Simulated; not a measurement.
# Angle-resolved view of the (001) face of CaGa2 (slab Ca3Ga4), part 3 of 3

Aim: the bands that angle-resolved photoemission would see on the (001) face of CaGa2 (slab Ca3Ga4), and the vacuum level.

DFT, PBEsol, plane-wave PAW, default files, scalar-relativistic.

So far, work function, upper face (eV): step 3 (relaxation) 2.85; step 4 (layer-resolved bands, DOS and potential) 2.85.

### Step 5. Before relaxation

The unrelaxed cell shows how much of the result comes from relaxation.

File input.yaml:

```yaml
crystal:
  lattice:
    - [4.2388581123, 0.0, 0.0]
    - [-2.1194290561, 3.6709588083, 0.0]
    - [0.0, 0.0, 21.83281818]
  atoms:
    - { symbol: Ca, position: [0.0, 0.0, 0.702283052] }
    - { symbol: Ga, position: [0.333333333, 0.666666667, 0.601141526] }
    - { symbol: Ga, position: [0.666666667, 0.333333333, 0.601141526] }
    - { symbol: Ca, position: [0.0, 0.0, 0.5] }
    - { symbol: Ga, position: [0.333333333, 0.666666667, 0.398858474] }
    - { symbol: Ga, position: [0.666666667, 0.333333333, 0.398858474] }
    - { symbol: Ca, position: [0.0, 0.0, 0.297716948] }
kpoints:
  mp_grid: { grid: [12, 12, 1] }
scf:
  occupations: { method: fermi_dirac, width: 0.05 }
  n_extra_bands: 11
hamiltonian:
  xc: pbesol
  pseudopotentials: { kind: paw }
output:
  forces: true
  write_potential: true
  volumetric_format: []
  efg: { contact_densities: true }
  dos:
    projected: true
    de: 0.05
    e_range: [-30, 12]
    method: { smearing: { sigma: 0.15, scheme: gaussian } }
  eigenstates:
    kpoints:
      - [0.33333333, 0.33333333, 0.0]
      - [0.31666667, 0.31666667, 0.0]
      - [0.3, 0.3, 0.0]
      - [0.28333333, 0.28333333, 0.0]
      - [0.26666667, 0.26666667, 0.0]
      - [0.25, 0.25, 0.0]
      # [... 40 more points ...]
      - [0.36666667, 0.26666667, 0.0]
      - [0.35, 0.3, 0.0]
    e_range: [-8.0, 4.0]
    unfold:
      supercell_matrix: [[1, 0, 0], [0, 1, 0], [0, 0, 1]]
      layers:
        axis: 3
        edges: [0.114507, 0.424144, 0.424244, 0.575756, 0.575856, 0.885493]
```

Command:

```
$ dft run input.yaml --threads 4 --pin off --max-ram 8192MiB --backend cpu --events-out ev --progress --plain --runs-dir out
```

Numbers of over 12 decimals in the logs are rounded to 6 here.

Output:

```text
[...]
Crystal: 7 atoms, lattice volume = 339.733 Å³
Basis set: ecut = 420 eV, 6595 PW (Γ), exchange–correlation on 60×60×300 points (8 copies of the dense FFT grid, shifted against one another)
Bands: 52, of which v1, the nominal top of the filled ones, is band 41 counted from 1 (40 counted from 0)
Symmetry: 24 space group operations
[...]
k-points: 19 of 144
[...]
SCF iter   1: F=—  HF=-20356.188543 eV  |F-HF|=—  |Δ(HF+E_count)|=         —  Δρ=2.64e-3  dr2=1.95e-1  ethr=1.77e-3  ⟨swp⟩=13.6  Hψ=5144  notcnv=0  defer=13
[...]
SCF iter   8: F=-20356.171072 eV  HF=-20356.171072 eV  |F-HF|=2.57e-8  |Δ(HF+E_count)|=   4.19e-8  Δρ=1.73e-6  dr2=4.85e-8  ethr=1.22e-10  ⟨swp⟩=10.4  Hψ=6469  notcnv=0
SCF 1 converged in 8 iterations: F = -20356.171072 eV  dr2 = 4.85e-8
[...]
SCF converged after 8 iterations
Free energy (F): -20356.171072 eV
[...]
Internal energy: -20356.132898 eV  (E = F + TS)
E sigma→0 (E₀):  -20356.151985 eV
Entropy (-TS):   -0.038174 eV (-5.453 meV/atom)
Fermi energy:    2.622824 eV
[...]
--- Forces (eV/Å), atoms counted from 1 ---
  atom   1  Ca     0.00000000     0.00000000    -0.63920101
  atom   2  Ga    -0.00000000    -0.00000000     0.14654300
  atom   3  Ga     0.00000000     0.00000000     0.14654300
  atom   4  Ca    -0.00000000     0.00000000     0.00000000
  atom   5  Ga     0.00000000    -0.00000000    -0.14654300
  atom   6  Ga     0.00000000     0.00000000    -0.14654300
  atom   7  Ca     0.00000000     0.00000000     0.63920101
  max |Σ_I F_I| component: 7.40e-17 eV/Å
[...]
atom   1  Ca V_zz =    +1.638887   η = 0.0000   by run symmetry: allowed
            electrostatic potential = -2207.086233 V   contact ρ = 41141.344402 e/Å³
  atom   2  Ga V_zz =    +5.787798   η = 0.0000   by run symmetry: allowed
            electrostatic potential = -4124.723464 V   contact ρ = 187055.634849 e/Å³
  atom   3  Ga V_zz =    +5.787798   η = 0.0000   by run symmetry: allowed
            electrostatic potential = -4124.723464 V   contact ρ = 187055.634849 e/Å³
  atom   4  Ca V_zz =    +0.617515   η = 0.0000   by run symmetry: allowed
            electrostatic potential = -2208.183375 V   contact ρ = 41138.819191 e/Å³
  atom   5  Ga V_zz =    +5.787798   η = 0.0000   by run symmetry: allowed
            electrostatic potential = -4124.723464 V   contact ρ = 187055.634849 e/Å³
  atom   6  Ga V_zz =    +5.787798   η = 0.0000   by run symmetry: allowed
            electrostatic potential = -4124.723464 V   contact ρ = 187055.634849 e/Å³
  atom   7  Ca V_zz =    +1.638887   η = 0.0000   by run symmetry: allowed
            electrostatic potential = -2207.086233 V   contact ρ = 41141.344402 e/Å³
--- Band table (eV; the first three rows and the last of 19) ---
  k-point 0: bands = [... 37 lower, 2.4472, 2.7013, 2.7013, 3.0801, 3.0801, 3.5674, 4.0297, 4.2845, ... 7 higher]
  k-point 1: bands = [... 37 lower, 1.8575, 2.1615, 2.4832, 2.5669, 2.8283, 3.5885, 4.2111, 4.5566, ... 7 higher]
  k-point 2: bands = [... 37 lower, 0.8480, 1.8974, 2.2497, 2.3421, 2.5869, 3.5778, 3.9872, 4.2243, ... 7 higher]
  k-point 18: bands = [... 37 lower, -0.4797, 1.8053, 1.8053, 2.4748, 2.4748, 3.8338, 3.8338, 4.0396, ... 7 higher]
```

Elapsed: 14 s, on 4 threads of Arm Neoverse V2, shared host; peak memory 1 GiB; 54 s of CPU time.

Numbers from this step:

```yaml
free_energy: -20356.1711 eV
energy_at_zero_smearing: -20356.1520 eV
smearing_term_ts: 0.03817 eV
fermi_energy: 2.623 eV
share_of_occupied_states_in_no_projected_shell: 0.0106 of the occupied states in the window
dos_at_the_fermi_level: 4.693 states/eV/cell
work_function_upper_face: 3.156 eV
work_function_lower_face: 3.156 eV
```

A(k,E), total over k along the path and E. Zero: Fermi level.

Ten even steps from '_' (0.0 eV⁻¹) to '@' (8.7 eV⁻¹), each cell a mean:
```
::::--==++======++##@@@@%%@@@@##++====::::::......--++==::::
------::::----==++==--++++++--==--......::....::::::..::----
++==::..__::::----::::::::::::::--==::____..::------++++++++
__..::====::::______....--::......::==++======------....____
....::::==--::......::==++==--......::--++==--::::........__
--::::..__..::..::====++--++==++==::::::::::..::::......----
----::________..==----......--::--==--..__..----------------
..........__..--..::::......::::____..--==++==--::::::::....
____......::--..__::__________::..____..::::----==..________
______..----::..::..____________::....__....______::..______
______::--::..::--::....____....--::__....__________::..____
..::::..____::==______......______--::________________::::..
::::..______::........______........::__________________..::
__________::..______..........______..::____________________
________....__________________________....__________________
______..::______________________________::..________________
____::::__________________________________::..______________
__::::______________________________________::::::----::..__
**::__________________________________________..........--**
::--..______________________________________________..::--::
____--..____________________________________::--------..____
______::::______________________________..--::______________
```
Columns: k along the path (Å⁻¹) from 0 to 2.34; rows upwards: E (eV) from -7.7 to 2.24.

Peaks of A(k,E) at the labelled points: for each region the eleven nearest the zero at most, each over 6 % of that point's highest, and the highest may be left out; weight and spread sum the levels within three half widths or 0.3 eV, so near peaks share levels. Peaks of the spectral function, the first 40 of 78 rows:

```csv
point,weight on,E (eV),A (1/eV),weight near the peak,rms spread of levels (eV)
K,total,-6.26,10.09,4,0.051
K,total,-3.48,3.41,1,0
K,total,-3.1,3.423,1,0
K,total,-0.82,6.558,2,0
K,total,-0.14,6.555,2,0
K,total,1.22,7.773,4,0.103
K,total,1.4,7.763,4,0.103
K,total,2.14,4.069,2,0.112
K,top,-6.26,3.812,1.512,0.051
K,top,-3.48,1.282,0.374,0
K,top,-3.1,1.396,0.411,0
K,top,-0.82,1.81,0.546,0
K,top,-0.14,2.292,0.7,0
K,top,1.22,3.587,1.843,0.103
K,top,1.4,3.555,1.843,0.103
K,top,2.14,1.765,0.905,0.112
K,middle,-6.28,2.466,0.972,0.051
K,middle,-3.48,0.844,0.252,0
K,middle,-3.1,0.628,0.178,0
K,middle,-0.82,2.937,0.908,0
K,middle,-0.14,1.967,0.599,0
K,middle,1.22,0.591,0.309,0.103
K,middle,1.4,0.644,0.309,0.103
K,middle,2.14,0.52,0.18,0.089
Γ,total,-3.76,3.225,1,0
Γ,total,-2.78,3.254,1,0
Γ,total,-1,3.369,1,0
Γ,total,-0.16,4.366,3,0.12
Γ,total,0.08,7.366,3,0.12
Γ,total,0.46,7.139,2,0
Γ,total,0.94,3.937,1,0
Γ,total,1.42,4.5,2,0.127
Γ,total,1.72,7.122,4,0.13
Γ,total,1.96,8.369,4,0.13
Γ,top,-3.76,0.936,0.288,0
Γ,top,-2.78,1.282,0.395,0
Γ,top,-1,1.368,0.407,0
Γ,top,-0.16,1.774,1.118,0.123
Γ,top,0.08,2.633,1.118,0.123
Γ,top,0.46,3.033,0.863,0
```

Maxima picked by a test of local sharpness, so broad peaks and shoulders can be missing; peaks within 0.45 eV of a curve's cut are left out. Valence peaks, by row:

```csv
photon energy (eV),binding energy (eV),height (% of the maximum within 13 eV),main shell,its share (%)
21.2,7.3,8.125,Ga 4p,80.35
21.2,5.4,11.23,Ga 4p,82.04
21.2,1.3,67.5,Ga 4p,59.66
21.2,0.15,100,Ca 3d*,72.58
150,23,56.12,Ca 3p,92.47
150,14.55,580.7,Ga 3d,99.83
1487,22.95,128.1,Ca 3p,96.54
1487,14.55,575.2,Ga 3d,99.49
1487,5.55,15.78,Ga 4s,51.49
1487,1.65,20.46,Ga 4p,66.56
1487,0.8,19.52,Ga 4p,65.9
2150,22.95,159.5,Ca 3p,97.16
2150,14.55,572.3,Ga 3d,99.3
2150,7.4,32.26,Ga 4s,67.35
2150,5.55,24.17,Ga 4s,61.05
2150,2.55,25.87,Ga 4p,54.84
2150,1.65,30.53,Ga 4p,66.68
2150,0.8,28.93,Ga 4p,66.47
9252,22.95,128.5,Ca 3p,98.32
9252,14.55,181.3,Ga 3d,96.5
9252,7.4,100,Ga 4s,91.67
9252,5.55,71.56,Ga 4s,87.01
9252,3.65,45.12,Ga 4s,73.44
9252,2.6,57.05,Ga 4s,52.32
9252,1.7,60.35,Ga 4p,48.74
9252,0.8,54.53,Ga 4p,51.95
```

The planar mean, electrostatic potential oscillates, so the rows of the table below give means over windows of 2.33 Å about each position, cut where the curve ends. Its maxima inside the range that stand out by 2 % of the span (Å: eV): 7.6: -0.216, 9.9: -0.129, 11.9: -0.129, 14.3: -0.216. Its minima: 6.4: -7.63, 8.7: -7.87, 10.9: -6.94, 13.1: -7.87, 15.4: -7.63.

From the Fermi level. Planar mean, electrostatic potential against z; means over each step:

```csv
z (Å),"planar mean, electrostatic potential (eV)"
1.17,3.15
3.50,2.88
5.83,-2.86
8.16,-4.32
10.48,-3.40
12.82,-4.31
15.14,-3.72
17.48,2.10
19.80,3.14
```

Spectra as before, but with a recipe of its own (widths, and in some runs the light), which changes peak heights and what is resolved: Gaussian 0.1 eV, Lorentzian 0.2 eV plus 0.08 times the binding energy, unpolarised light, analyser at 54.7°, emission 30° from the normal, Fermi edge at 20 K; some photon energies differ too.

The two runs compared:

```csv
quantity,this run,base run,difference
"work function, upper face (eV)",3.1556,2.8518,0.304
"work function, lower face (eV)",3.1556,2.8518,0.304
DOS at the Fermi level (states/eV/cell),4.6928,4.8546,-0.162
```

The two runs differ clearly in the work function, upper face: 3.16 eV against 2.85 eV.

### Step 6. What came out

| Quantity | Value |
| --- | --- |
| work function | 2.85 eV |
| states held at the top | 0.92 eV at M (48 % on each face) |

What this shows: The Fermi level of the (001) face of CaGa2 (slab Ca3Ga4) lies 2.85 eV below the vacuum. 1 level of weight over 0.3 between −3.0 and 2.3 eV at the labelled points keeps to the outer layers (over 36 % in the top region, under 6 % in the middle), as surface states do (in so thin a slab a quantum-well level with a node in the middle can look the same); it lies at 0.92 eV (M), an empty state that only inverse or two-photon photoemission would see. At 21.2 eV the valence spectrum has its highest listed peak within 10.8 eV at 0.5 eV (Ca 3d*). At 1486.7 eV the valence spectrum has its highest listed peaks within 13 eV at 1.9 eV (Ga 4p), 5.8 eV (Ga 4s) and 7.7 eV (Ga 4s), and the deeper Ga 3d line at 14.8 eV is higher still (without the spin–orbit splitting that a measurement shows). The shell named is the one with most of the intensity, cross sections included, not always the one with most states there. In the main run, from 1486.7 eV towards hard X-rays the Ga 4s share grows by 24 points, as its cross section falls more slowly with photon energy than those of the shells it gains on. With the starting positions, the work function moves from 2.85 to 3.16 eV. The structure comes from a computed Materials Project entry, not from a measurement. Semilocal functionals put filled localised shells such as Ga 3d too near the top of the filled states. Small or evenly spaced maxima in the DOS and spectra can be ripples of the k-mesh or the slab's few quantum-well levels. The slab's own atoms span 8.0 Å, so bulk bands appear as a few quantum-well levels, and states of the two faces can mix.

[Logs are printed without paths, hosts, clocks, repeated set-up lines and the standing remarks that a program may print on its own settings, such as how far it seeks lower states.]

[Hosts, paths, dates, database ids (printed as entryN), source tags and the programs' standing remarks are cut or masked in the printed files.]

[Maps of the electrostatic potential energy from the program leave out the sawtooth potential of an applied field or a dipole correction, so their vacuum need not be flat; work functions include it.]
